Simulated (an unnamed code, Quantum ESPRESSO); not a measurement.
**SiO2 [001], stishovite: pulling along c**

The c axis is held at a set length while the cell relaxes sideways. How do the lateral strain and the stress follow? The strained cell has c along the load; unstrained it is a = 4.1868 Å, b = 4.1868 Å, c = 2.6756 Å, α = 90.00°, β = 90.00°, γ = 90.00°, with 6 atoms.

Calculated with Quantum ESPRESSO 7.5, PBEsol, PseudoDojo 0.4.1 norm-conserving potentials, cutoff 1170 eV, Fermi–Dirac smearing 0.02 eV, k-mesh 7×7×10, no spin polarisation, no spin-orbit coupling.

Relaxed positions at 0 %:

```
atom       x       y       z
  Si  0.0000  0.0000  0.0000
  Si  0.5000  0.5000  0.5000
   O  0.3060  0.3060  0.0000
   O  0.1940  0.8060  0.5000
   O  0.6940  0.6940  0.0000
   O  0.8060  0.1940  0.5000
```

| ε_c (%) | a (Å) | c (Å) | ε_a (%) | σ (GPa, tension positive) |
| --- | --- | --- | --- | --- |
| −3 | 4.2251 | 2.5954 | 0.914 | −20.18 |
| −2 | 4.2120 | 2.6221 | 0.602 | −13.04 |
| 0 | 4.1868 | 2.6756 | 0.000 | −0.01 |
| 1 | 4.1747 | 2.7024 | −0.289 | 5.91 |
| 2 | 4.1629 | 2.7292 | −0.572 | 11.45 |
| 3 | 4.1513 | 2.7559 | −0.849 | 16.62 |

**Question.** Fit both responses and give the free strain and the stress at −1 %, a row left out above.

Least squares with y = y0 + y1 ε + y2 ε² (ε in %) gives ε_a = 0.001 + (−0.2937) ε + (0.0036) ε² and σ = −0.01 + (6.130) ε + (−0.196) ε² GPa. The linear terms put the ratio of free to applied strain at −0.294 and the Young modulus at 613 GPa.

At −1 % the free strain comes out as 0.298 %. The run itself gives 0.298 %, so the estimate misses by 0.000 %, a rounding's worth.

The stress comes out as −6.34 GPa. The run itself gives −6.31 GPa, so the estimate misses by 0.03 GPa; the fitted rows themselves lie up to 0.02 GPa off the law.

The negative ε² term means that the crystal stiffens in compression and softens in tension.

The same fit over all rows at other levels or in other programs gives the strain ratio = −0.303 with PBEsol (unnamed code) and −0.302 with PBEsol (Quantum ESPRESSO, GBRV).

Measured cost of this study's runs, whether or not they are used above (PBEsol, SiO2, 6 atoms, k-mesh 7×7×10), on shared hosts:

| program | run | cutoff | hardware | runs | wall time |
| --- | --- | --- | --- | --- | --- |
| unnamed code | cell relaxation | 600 eV | 4 threads of Arm Neoverse V1 | 1 | 8.7 s |
| unnamed code | cell relaxation and bands | 600 eV | 4 threads of Arm Neoverse V1 | 7 | 6 to 11 s each |

[Logs are printed without paths, hosts, clocks, repeated set-up lines and the standing remarks that a program may print on its own settings, such as how far it seeks lower states.]
